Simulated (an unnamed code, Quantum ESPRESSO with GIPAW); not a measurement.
# From a field gradient to a quadrupolar line: 39K in KY3F10

A plane-wave PAW calculation (PBEsol, the unnamed code) gives this electric field gradient, in 10²¹ V/m² and Cartesian axes, at one K site of KY3F10 (atom 4; KF7; site symmetry 3m):

```
      0.1144        0.0000        0.0000
      0.0000        0.1144        0.0000
      0.0000        0.0000       -0.2288
```

39K has spin 3/2, Q = 0.0603 barn and |γ|/2π = 1.9893 MHz/T. The cell is the R3m form of a database entry, atoms relaxed, static and at 0 K. 

**Task.** Find C_Q, η_Q and ν_Q, and the shift and width of the central transition under fast MAS at 9.4 T and 16.4 T.

1. The tensor is symmetric and traceless. Its eigenvalues, ordered by size, are V_xx = 0.1144, V_yy = 0.1144 and V_zz = -0.2288.

2. η_Q = (V_xx − V_yy)/V_zz = 0.000.

3. C_Q = eQV_zz/h. One unit of 10²¹ V/m² with one barn gives 24.18 MHz, so C_Q = 24.18 × 0.0603 × −0.2288 = -0.334 MHz. A spectrum shows its size, not its sign.

4. ν_Q = 3C_Q/[2I(2I−1)] = 0.167 MHz in size, and P_Q = |C_Q|√(1 + η²/3) = 0.334 MHz.

5. The resonances lie at ν0 = 18.70 and 32.63 MHz, so ν_Q/ν0 is 0.009 at most and second order holds. The centre of gravity moves by δ_Q = −(3/40)(P_Q/ν0)² F × 10⁶ ppm, with F = [I(I+1) − 3/4]/[I²(2I−1)²] = 0.3333: -7.96 ppm at 9.4 T and -2.61 ppm at 16.4 T.

6. Summing the second-order term over orientations gives a full width of 17.0 ppm (0.32 kHz) and 5.60 ppm (0.18 kHz). In ppm both fall as 1/B²: (9.4/16.4)² = 0.329. The spinning rate must pass the static width for this shape to show cleanly.

Measured cost: 3.2 s on 4 threads of Arm Neoverse V2, shared host (unnamed code, SCF and fields at the nuclei, PBEsol, KY3F10, 14 atoms, k-mesh 3×3×3, cutoff 420 eV).

[Banner, clock, file and message-heading lines were taken out of the pw.x and gipaw.x logs.]

[Logs are printed without paths, hosts, clocks, repeated set-up lines and the standing remarks that a program may print on its own settings, such as how far it seeks lower states.]

[Hosts, paths, dates, database ids (printed as entryN), source tags and the programs' standing remarks are cut or masked in the printed files.]

[This study's Quantum ESPRESSO runs used a patched development version (8.0dev).]
